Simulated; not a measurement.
**The vacancy V_O in Ga2O3 (R-3c) at charge +1**

Wanted: the geometry of V_O at charge +1 in Ga2O3 (R-3c), and the states that it brings. We take a cell of 80 host atoms with 1 O taken out.

Program: an electronic-structure code. Level of theory: plane-wave PAW DFT, PBEsol; relaxation and single points of a defect supercell at fixed charge in a uniform background. Results are calculated unless marked as measured.

### Step 1. Starting point

The cell holds 79 atoms: 32 Ga and 47 O. Cell: a = 10.665 Å, b = 10.665 Å, c = 10.665 Å, α = 55.9°, β = 55.9°, γ = 55.9°. It derives from Ga2O3 (space group R-3c). Nearest the centre at fractional (0.625, 0.276, 0.474): Ga1 at 1.93 Å, Ga42 at 1.93 Å, Ga52 at 2.08 Å, Ga53 at 2.08 Å, O79 at 2.62 Å, O19 at 2.62 Å, O15 at 2.72 Å, O54 at 2.72 Å. The cell carries charge +1.

As a file:

```xyz
79
Lattice="5.0010 2.8873 8.9658 -5.0010 2.8873 8.9658 0.0000 -5.7747 8.9658" Properties=species:S:1:pos:R:3 pbc="T T T"
Ga    0.0000    0.0000   11.5084
Ga    0.0000    0.0000    8.6647
Ga    0.0000    0.0000    1.9403
Ga    0.0000    0.0000    4.7840
O     0.7571    1.5760    5.6036
O     0.9863   -1.4437    5.6036
O    -1.7434   -0.1323    5.6036
O    -0.7571   -1.5760    7.8451
O     1.7434    0.1323    7.8451
O    -0.9863    1.4437    7.8451
Ga    0.0000   -2.8873   15.9913
Ga    0.0000   -2.8873   13.1476
Ga    0.0000   -2.8873    6.4232
Ga    0.0000   -2.8873    9.2670
O     0.7571   -1.3114   10.0866
O     0.9863   -4.3310   10.0866
O    -1.7434   -3.0197   10.0866
O    -0.7571   -4.4633   12.3280
O     1.7434   -2.7550   12.3280
O    -0.9863   -1.4437   12.3280
Ga   -2.5005    1.4437   15.9913
Ga   -2.5005    1.4437   13.1476
Ga   -2.5005    1.4437    6.4232
Ga   -2.5005    1.4437    9.2670
O    -1.7434    3.0197   10.0866
O    -1.5142    0.0000   10.0866
O    -4.2439    1.3114   10.0866
O    -3.2576   -0.1323   12.3280
O    -0.7571    1.5760   12.3280
O    -3.4868    2.8873   12.3280
Ga   -2.5005   -1.4437   20.4742
Ga   -2.5005   -1.4437   17.6305
Ga   -2.5005   -1.4437   10.9061
Ga   -2.5005   -1.4437   13.7499
O    -1.7434    0.1323   14.5695
O    -1.5142   -2.8873   14.5695
O    -4.2439   -1.5760   14.5695
O    -3.2576   -3.0197   16.8109
O    -0.7571   -1.3114   16.8109
O    -3.4868    0.0000   16.8109
Ga    2.5005    1.4437   15.9913
Ga    2.5005    1.4437   13.1476
Ga    2.5005    1.4437    6.4232
Ga    2.5005    1.4437    9.2670
O     3.2576    3.0197   10.0866
O     3.4868    0.0000   10.0866
O     0.7571    1.3114   10.0866
O     4.2439    1.5760   12.3280
O     1.5142    2.8873   12.3280
Ga    2.5005   -1.4437   20.4742
Ga    2.5005   -1.4437   17.6305
Ga    2.5005   -1.4437   10.9061
Ga    2.5005   -1.4437   13.7499
O     3.2576    0.1323   14.5695
O     3.4868   -2.8873   14.5695
O     0.7571   -1.5760   14.5695
O     1.7434   -3.0197   16.8109
O     4.2439   -1.3114   16.8109
O     1.5142    0.0000   16.8109
Ga    0.0000    2.8873   20.4742
Ga    0.0000    2.8873   17.6305
Ga    0.0000    2.8873   10.9061
Ga    0.0000    2.8873   13.7499
O     0.7571    4.4633   14.5695
O     0.9863    1.4437   14.5695
O    -1.7434    2.7550   14.5695
O    -0.7571    1.3114   16.8109
O     1.7434    3.0197   16.8109
O    -0.9863    4.3310   16.8109
Ga    0.0000    0.0000   24.9572
Ga    0.0000    0.0000   22.1134
Ga    0.0000    0.0000   15.3891
Ga    0.0000    0.0000   18.2328
O     0.7571    1.5760   19.0524
O     0.9863   -1.4437   19.0524
O    -1.7434   -0.1323   19.0524
O    -0.7571   -1.5760   21.2938
O     1.7434    0.1323   21.2938
O    -0.9863    1.4437   21.2938
```

Screening for the image-charge correction: ε∞ = (4.48, 4.48, 4.34), ε0 = (13.08, 13.08, 18.82), from a response run on this crystal (DFPT, PBEsol) at that run's own cell.

The cell's shortest repeat is 10.0 Å.

Spin is on, and the cell's moment is fixed at 1 μB.

### Step 2. Relaxation, PBEsol

Random displacements of about 0.05 Å break the site symmetry at the start, so that the relaxation can reach a distorted minimum if there is one. Forces are taken at one point at (¼, ¼, ¼). The cell holds 1 electron fewer than the neutral one, with a uniform background that keeps it neutral on the whole. The electron count is odd, so at least one spin is unpaired; this run locks the moment at 1 μB.

The input, qp1_M1.relax/input.yaml:

```yaml
crystal:
  lattice:
    - [2.50051634, 1.4436738, 4.48291352]
    - [-2.50051634, 1.4436738, 4.48291352]
    - [0.0, -2.88734754, 4.48291354]
  atoms:
    - { symbol: Ga, position: [0.85572467, 0.85572467, 0.85572467] }
    - { symbol: Ga, position: [0.64427533, 0.64427533, 0.64427533] }
    - { symbol: Ga, position: [0.14427533, 0.14427533, 0.14427533] }
    - { symbol: Ga, position: [0.35572467, 0.35572467, 0.35572467] }
    - { symbol: O, position: [0.75, 0.4472156, 0.0527844] }
    - { symbol: O, position: [0.4472156, 0.0527844, 0.75] }
    - { symbol: O, position: [0.0527844, 0.75, 0.4472156] }
    - { symbol: O, position: [0.25, 0.5527844, 0.9472156] }
    - { symbol: O, position: [0.9472156, 0.25, 0.5527844] }
    - { symbol: O, position: [0.5527844, 0.9472156, 0.25] }
  supercell: [2, 2, 2]
  defects: [{ vacancy: 47 }]
total_charge: 1
basis:
  ecutwfc: 420
  xc_grid: 2
hamiltonian:
  xc: pbesol
  pseudopotentials: { kind: paw, paw: { folder: soft_1 }, xc_functional: pbe }
kpoints:
  mp_grid: { grid: [1, 1, 1], shift: [0.25, 0.25, 0.25] }
magnetization:
  spin_polarized: true
  initial_magnetization: 1
  spin_locking: { lock_magnetization: hard }
scf:
  occupations: { method: fixed }
  max_iter: 80
output:
  forces: true
  charged_corrections:
    epsilon: [4.48, 4.48, 4.34]
    static_epsilon: [13.08, 13.08, 18.82]
relax:
  f_tol: 0.02
  max_steps: 80
  random_displacement: { amplitude: 0.05, seed: 6903 }
checkpoint:
  write: "../qp1_M1.relax.run"
  compress: false
  write_wavefunctions: true
  write_every: 100000
```

Run with:

```
dft run input.yaml --threads 4 --pin off --max-ram 15073MiB --backend cpu --events-out ev --progress --plain --runs-dir out
```

Numbers of over 12 decimals in the logs are rounded to 6 here.

Log:

```text
[... repeated set-up lines and file paths are left out, and long positions are rounded to six places ...]
Engine: dft, aarch64-unknown-linux-gnu
Pseudopotentials: kind: paw
Pseudopotential: Ga, paw, valence charge 13, recommended cutoff 420 eV (normal), soft_1/Ga.paw
Pseudopotential: O, paw, valence charge 6, recommended cutoff 420 eV (normal), soft_1/O.paw
Functional definition: PBEsol
  exchange = pbesol_x
  correlation = pbesol_c
Crystal: 79 atoms, lattice volume = 776.784 Å³
Basis set: ecut = 420 eV, 15215 PW (Γ), exchange–correlation on 144×144×144 points (8 copies of the dense FFT grid, shifted against one another)
Bands: 428, of which v1, the nominal top of the filled ones, is band 349 counted from 1 (348 counted from 0)
Symmetry: 1 space group operations
k-points: 1
Non-local potential: Ga, projectors of the file, l = 0: 2, l = 1: 2, l = 2: 3, l = 3: 1
Non-local potential: O, projectors of the file, l = 0: 2, l = 1: 2, l = 2: 1
PAW form: soft (Blöchl's): semilocal exchange-correlation on the pseudo side does not see the compensation charge
PAW frozen core: Ga, regenerated for the run's functional, and the local potential with it (the file was generated under x = pbe(κ = 0.804, μ = 0.219515), c = pbe(β = 0.066725))
PAW frozen core: O, regenerated for the run's functional, and the local potential with it (the file was generated under x = pbe(κ = 0.804, μ = 0.219515), c = pbe(β = 0.066725))
PAW one-centre angular grid: Ga, 590 points (default); XC on 64 Gauss nodes
PAW one-centre angular grid: O, 110 points (default); XC on 64 Gauss nodes
Initial density: superposition of atomic densities (chi_scale 0.1, normalization cell, long waves kept (reshape's long-wave potential 0.32 eV rms))
Starting moments: Σ|m| = 1 μB on 79 of 79 sites
Initial wavefunctions: pseudopotential atomic-orbital guess
Functional: x = pbesol(κ = 0.804, μ = 0.123457), c = pbesol(β = 0.046)
SCF iter   1: F=—  HF=-146198.227308 eV  |F-HF|=—  |Δ(HF+E_count)|=         —  Δρ=6.30e-2 (↑6.07e-2 ↓6.30e-2)  dr2=4.96e1  dr2_m=5.90e-2  M=1.000 μB ∫|m|=1.026 μB  β_m=0.30  ethr=3.10e-3  ⟨swp⟩=4.0  Hψ=2284  notcnv=0  defer=148
preconditioner: auto → Resta (q_TF=auto, 2.679 Å⁻¹)  ε∞=4.5  [insulator: Δε(μ)=1.273 eV  Ē_g=18.914 eV  n_scr=276 (ndim 8)  ℏωp=35.2 eV  f_vac=0.000  ε∞_Penn≈4.5]
spin=Collinear: Resta preconditioning applied to the charge; magnetization (m = ρ↑ − ρ↓) channel mixes plain (no charge-response kernel on spin).
SCF iter   2: F=—  HF=-146188.738042 eV  |F-HF|=—  |Δ(HF+E_count)|=    9.49e0  Δρ=4.22e-2 (↑4.07e-2 ↓4.22e-2)  dr2=2.28e1  dr2_m=3.13e-2  M=1.000 μB ∫|m|=1.043 μB  β_m=0.60  ethr=3.10e-3  ⟨swp⟩=3.0  Hψ=1399  notcnv=0  defer=154
SCF iter   3: F=—  HF=-146179.908125 eV  |F-HF|=—  |Δ(HF+E_count)|=    8.83e0  Δρ=7.27e-3 (↑7.19e-3 ↓7.27e-3)  dr2=1.12e0  dr2_m=8.39e-4  M=1.000 μB ∫|m|=1.081 μB  β_m=0.57  ethr=3.10e-3  ⟨swp⟩=2.0  Hψ=1000  notcnv=0  defer=150
SCF iter   4: F=—  HF=-146179.557321 eV  |F-HF|=—  |Δ(HF+E_count)|=   3.51e-1  Δρ=2.30e-3 (↑2.30e-3 ↓2.29e-3)  dr2=1.41e-1  dr2_m=1.55e-4  M=1.000 μB ∫|m|=1.064 μB  β_m=0.76  ethr=1.60e-4  ⟨swp⟩=2.0  Hψ=1427  notcnv=0  defer=155
SCF iter   5: F=—  HF=-146179.678115 eV  |F-HF|=—  |Δ(HF+E_count)|=   1.21e-1  Δρ=1.46e-3 (↑1.46e-3 ↓1.45e-3)  dr2=4.49e-2  dr2_m=8.62e-6  M=1.000 μB ∫|m|=1.064 μB  β_m=0.78  ethr=2.02e-5  ⟨swp⟩=2.0  Hψ=1405  notcnv=0  defer=155
SCF iter   6: F=—  HF=-146179.680946 eV  |F-HF|=—  |Δ(HF+E_count)|=   2.83e-3  Δρ=2.52e-4 (↑2.52e-4 ↓2.27e-4)  dr2=1.57e-3  dr2_m=6.40e-6  M=1.000 μB ∫|m|=1.064 μB  β_m=0.89  ethr=6.44e-6  ⟨swp⟩=2.0  Hψ=1470  notcnv=0  defer=155
SCF iter   7: F=—  HF=-146179.681934 eV  |F-HF|=—  |Δ(HF+E_count)|=   9.88e-4  Δρ=1.81e-4 (↑1.77e-4 ↓1.81e-4)  dr2=8.07e-4  dr2_m=4.24e-7  M=1.000 μB ∫|m|=1.065 μB  β_m=0.76  ethr=2.25e-7  ⟨swp⟩=2.0  Hψ=1406  notcnv=0  defer=155
SCF iter   8: F=—  HF=-146179.681822 eV  |F-HF|=—  |Δ(HF+E_count)|=   1.13e-4  Δρ=4.88e-5 (↑4.88e-5 ↓4.85e-5)  dr2=6.19e-5  dr2_m=1.20e-7  M=1.000 μB ∫|m|=1.065 μB  β_m=0.79  ethr=1.16e-7  ⟨swp⟩=2.0  Hψ=1405  notcnv=0  defer=148
SCF iter   9: F=-146179.681841 eV  HF=-146179.681840 eV  |F-HF|=8.72e-7  |Δ(HF+E_count)|=   1.80e-5  Δρ=1.34e-5 (↑1.31e-5 ↓1.34e-5)  dr2=5.20e-6  dr2_m=4.52e-9  M=1.000 μB ∫|m|=1.065 μB  ethr=1.43e-9  ⟨swp⟩=4.0  Hψ=2544  notcnv=0
SCF 1 converged in 9 iterations: F = -146179.681841 eV  dr2 = 5.20e-6
  greatest PAW one-centre occupation: 0.998 electrons in one spin orbital (limit 2), on the Ga atom at site 59 (counted from 0), in its partial waves of l = 2
relax step   1: F+E_penalty+E_count = -146179.68184062 eV  Δ(F+E_penalty+E_count) = +0.000e0 eV  max|allowed force component| = 1.674e0 eV/Å  Δτ_max = 0.0000 Å  (9 SCF iters, dr2 threshold 1.00e-5 eV, accepted)
[... the SCF cycles and remarks between the steps are left out from here to the last step ...]
relax step   2: F+E_penalty+E_count = -146181.22409880 eV  Δ(F+E_penalty+E_count) = -1.542e0 eV  max|allowed force component| = 8.876e-1 eV/Å  Δτ_max = 0.1033 Å  (6 SCF iters, dr2 threshold 1.00e-4 eV, accepted)
relax step   3: F+E_penalty+E_count = -146181.84633782 eV  Δ(F+E_penalty+E_count) = -6.222e-1 eV  max|allowed force component| = 1.788e-1 eV/Å  Δτ_max = 0.0688 Å  (6 SCF iters, dr2 threshold 4.92e-5 eV, accepted)
relax step   4: F+E_penalty+E_count = -146181.85671629 eV  Δ(F+E_penalty+E_count) = -1.038e-2 eV  max|allowed force component| = 3.443e-2 eV/Å  Δτ_max = 0.0301 Å  (6 SCF iters, dr2 threshold 2.00e-6 eV, accepted)
SCF iter   1: F=—  HF=-146181.858454 eV  |F-HF|=—  |Δ(HF+E_count)|=         —  Δρ=3.30e-4 (↑3.14e-4 ↓3.30e-4)  dr2=1.24e-3  dr2_m=1.29e-5  M=1.000 μB ∫|m|=1.081 μB  β_m=0.30  ethr=2.11e-6  ⟨swp⟩=4.0  Hψ=1923  notcnv=0  defer=155
SCF iter   2: F=—  HF=-146181.858228 eV  |F-HF|=—  |Δ(HF+E_count)|=   2.26e-4  Δρ=2.27e-4 (↑2.17e-4 ↓2.27e-4)  dr2=5.86e-4  dr2_m=6.18e-6  M=1.000 μB ∫|m|=1.081 μB  β_m=0.62  ethr=1.78e-7  ⟨swp⟩=2.0  Hψ=942  notcnv=0  defer=151
SCF iter   3: F=—  HF=-146181.858056 eV  |F-HF|=—  |Δ(HF+E_count)|=   1.72e-4  Δρ=1.79e-5 (↑1.79e-5 ↓1.74e-5)  dr2=7.80e-6  dr2_m=3.69e-8  M=1.000 μB ∫|m|=1.080 μB  β_m=0.68  ethr=8.40e-8  ⟨swp⟩=2.0  Hψ=1369  notcnv=0  defer=155
SCF iter   4: F=—  HF=-146181.857239 eV  |F-HF|=—  |Δ(HF+E_count)|=   8.18e-4  Δρ=9.80e-6 (↑9.58e-6 ↓9.80e-6)  dr2=2.50e-6  dr2_m=8.06e-9  M=1.000 μB ∫|m|=1.080 μB  β_m=0.81  ethr=1.12e-9  ⟨swp⟩=2.0  Hψ=1401  notcnv=0  defer=150
SCF iter   5: F=—  HF=-146181.857239 eV  |F-HF|=—  |Δ(HF+E_count)|=   9.58e-7  Δρ=3.51e-6 (↑3.51e-6 ↓3.46e-6)  dr2=3.19e-7  dr2_m=4.10e-10  M=1.000 μB ∫|m|=1.080 μB  β_m=0.77  ethr=3.59e-10  ⟨swp⟩=2.0  Hψ=1399  notcnv=0  defer=150
SCF iter   6: F=-146181.857239 eV  HF=-146181.857239 eV  |F-HF|=2.84e-8  |Δ(HF+E_count)|=   3.06e-8  Δρ=1.56e-6 (↑1.45e-6 ↓1.56e-6)  dr2=6.85e-8  dr2_m=1.22e-10  M=1.000 μB ∫|m|=1.080 μB  ethr=1.43e-11  ⟨swp⟩=3.0  Hψ=2258  notcnv=0
SCF 5 converged in 6 iterations: F = -146181.857239 eV  dr2 = 6.85e-8
relax step   5: F+E_penalty+E_count = -146181.85723943 eV  Δ(F+E_penalty+E_count) = -5.231e-4 eV  max|allowed force component| = 6.390e-3 eV/Å  Δτ_max = 0.0067 Å  (6 SCF iters, accepted)
NSCF: frozen V_eff on 1 k-points
the band table was solved once a step of the walk had ended and its energy, with any forces and stress, was formed, with the checks that follow a solve (3237 applications of the Hamiltonian). They found nothing against the state; [...]
SCF converged after 6 iterations
Stability checked in part: among states of this total moment the steps that led to this state did not find it unstable. No probe was made; neither looks for a lower state of another moment (fixed_total_moment; see scf.lower_state_search)
Magnetization: 1.0000 μB (349.0000 up, 348.0000 down)
Absolute magnetization: 1.0457 μB (∫|ρ↑−ρ↓|, with the PAW one-centre terms)
Spin contamination: 0.0018 ħ² per cell (⟨S²⟩ above its minimum at these occupations)
Per-site moments (μB) at R_I (Å): [(0.021792, 0.789228), (0.00174808, 0.788848), (0.00194011, 0.794537), [... 76 left out ...]
Free energy (F): -146181.857239 eV
Harris-Foulkes:  -146181.857239 eV  (|F-HF|=2.84e-8)
Internal energy: -146181.857239 eV  (E = F + TS)
E sigma→0 (E₀):  -146181.857239 eV
Fermi energy:    10.983856 (↑ 10.983856, ↓ 8.689162) eV
--- Per-component energies (eV) ---
  E_band       = -154.794150
  E_kinetic    = 11520.223408
  E_local      = -51880.888731  (includes V_loc(G=0)·N_el)
  E_nonlocal   = -271.137233
  E_hartree    = 31052.132797
  E_xc         = -5287.759929
  E_vxc        = -6011.707751  (∫ρ·V_xc dr)
  E_paw        = -70164.130239  (= ΣΔE_a)
  E_vpaw       = -15615.563819  (= ΣTr[D̂ρ^β])
  E_aug_tail   = 0.030589  (compensation charges beyond the density's cutoff)
  E_ewald      = -61179.601765
  E_core_change = 29.273864  (= ΣΔE_core)
  E_smearing   = -0.000000  (= −TS)
  E_closure    = -0.000000  (closes the sum)
  E_deformation_potential = 18.409942  (in the stress; not in F)
  Σ components = -146181.857239   (vs F -146181.857239, Δ=0.00e0)
--- Forces (eV/Å), atoms counted from 1 ---
  atom   1  Ga    -0.00639027     0.00006981    -0.00407647
  atom   2  Ga    -0.00005795    -0.00102686    -0.00307747
  [... 12 atoms left out ...]
  atom  15  O      0.00098375     0.00279781     0.00347599
  [... 3 atoms left out ...]
  atom  19  O     -0.00061380     0.00155039     0.00122503
  [... 22 atoms left out ...]
  atom  42  Ga     0.00272539     0.00119738     0.00230288
  [... 4 atoms left out ...]
  atom  47  O      0.00086577    -0.00066418     0.00269372
  [... 4 atoms left out ...]
  atom  52  Ga     0.00391669    -0.00302829    -0.00119931
  atom  53  Ga     0.00143160    -0.00244875     0.00118271
  atom  54  O     -0.00177108     0.00150345    -0.00101506
  [... 1 atom left out ...]
  atom  56  O     -0.00052265     0.00101342    -0.00078554
  [... 22 atoms left out ...]
  atom  79  O     -0.00109579     0.00105869    -0.00179444
  max |Σ_I F_I| component: 5.42e-5 eV/Å
--- Charged-cell corrections in eV (Makov–Payne, q = +1.000 e, ε = [13.080, 13.080, 18.820]) ---
  F (periodic)     = -146181.857239  (uncorrected; the corrections below are reported, never added to it)
  E_corr1          = +0.153049  (monopole, q²α_M/2ε̄L, of the cell on which ε is isotropic)
  F Makov-Payne    = -146181.704190  (F + E_corr1; no measured alignment; for a localised charge, not one spread in a band: unchecked)
  no potential alignment in this run, which stands beside a crystal: run the host's input off dft write-host-input, and read the two finished runs by dft place-levels (neither reads a slab, a wire or a sheet, whose cell leaves a vacuum)
--- Band table (eV) ---
  k-point 0 ↑: bands = ["-9.9893", "-9.5334", "-9.2283", "-9.2211", [... 420 left out ...] "20.4209", "20.4920", "20.5650", "20.5748"]
  k-point 0 ↓: bands = ["-9.9778", "-9.5211", "-9.2167", "-9.2077", [... 420 left out ...] "20.4475", "20.5081", "20.5908", "20.5937"]
--- Relaxed structure (5 steps of the walk, 5 accepted, 0 SCFs on fresh bases) ---
  F+E_penalty+E_count = -146181.85723943 eV   max|allowed force component| = 6.390e-3 eV/Å
  atoms:
    - { symbol: Ga, position: [0.415072, 0.435674, 0.422738] }
    - { symbol: Ga, position: [0.321709, 0.320152, 0.319796] }
    [... 12 atoms left out ...]
    - { symbol: O, position: [0.378739, 0.223620, 0.525629] }
    [... 3 atoms left out ...]
    - { symbol: O, position: [0.479111, 0.127297, 0.767271] }
    [... 22 atoms left out ...]
    - { symbol: Ga, position: [0.836606, 0.326373, 0.313329] }
    [... 4 atoms left out ...]
    - { symbol: O, position: [0.527552, 0.374841, 0.225238] }
    [... 4 atoms left out ...]
    - { symbol: Ga, position: [0.568082, 0.060327, 0.578950] }
    - { symbol: Ga, position: [0.683482, 0.170113, 0.688783] }
    - { symbol: O, position: [0.872808, 0.223442, 0.525443] }
    [... 1 atom left out ...]
    - { symbol: O, position: [0.530010, 0.371969, 0.716192] }
    [... 22 atoms left out ...]
    - { symbol: O, position: [0.772474, 0.981796, 0.621786] }
```

Elapsed: 3.4 min, on 4 threads of Arm Neoverse V1, shared host; peak memory 3.9 GiB.

Relaxation path:

```tsv
step	energy less that of the first step (eV)	largest force component (eV/Å)
1	0.0000	1.6736
2	-1.5423	0.8876
3	-2.1645	0.1788
4	-2.1749	0.0344
5	-2.1754	0.0064
```

The atoms that moved most (Å, from the sites as typed, ahead of the random displacement, the mean shift of all atoms taken out):

```tsv
atom	dx	dy	dz	length
Ga42	0.044	0.102	0.090	0.143
Ga1	-0.110	0.012	-0.089	0.142
Ga53	0.060	-0.072	0.080	0.123
Ga52	0.032	-0.088	-0.080	0.123
O46	-0.049	-0.002	0.060	0.078
O56	0.027	0.042	-0.060	0.078
O19	0.009	0.072	-0.011	0.074
O79	-0.067	0.028	0.011	0.074
```

The largest force component ends at 0.0064 eV/Å, within the tolerance of 0.02 eV/Å. The energy fell by 2.18 eV, counted from the randomly displaced start.

Neighbours of the ideal centre at the end:

```tsv
atom	distance (Å)
Ga1	2.064
Ga42	2.075
Ga53	2.199
Ga52	2.201
O19	2.548
O79	2.555
O15	2.682
O54	2.688
```

(Continued in part 2 of 2.)

[Logs are printed without paths, hosts, clocks, repeated set-up lines and the standing remarks that a program may print on its own settings, such as how far it seeks lower states.]

[Hosts, paths, dates, database ids (printed as entryN), source tags and the programs' standing remarks are cut or masked in the printed files.]

[A defect's name tells the site on which it was built; relaxed atoms can leave that site.]

[For some hosts the program warned that the k-mesh of the response run may be too coarse for force constants and the static dielectric constant; such warnings are not shown here.]
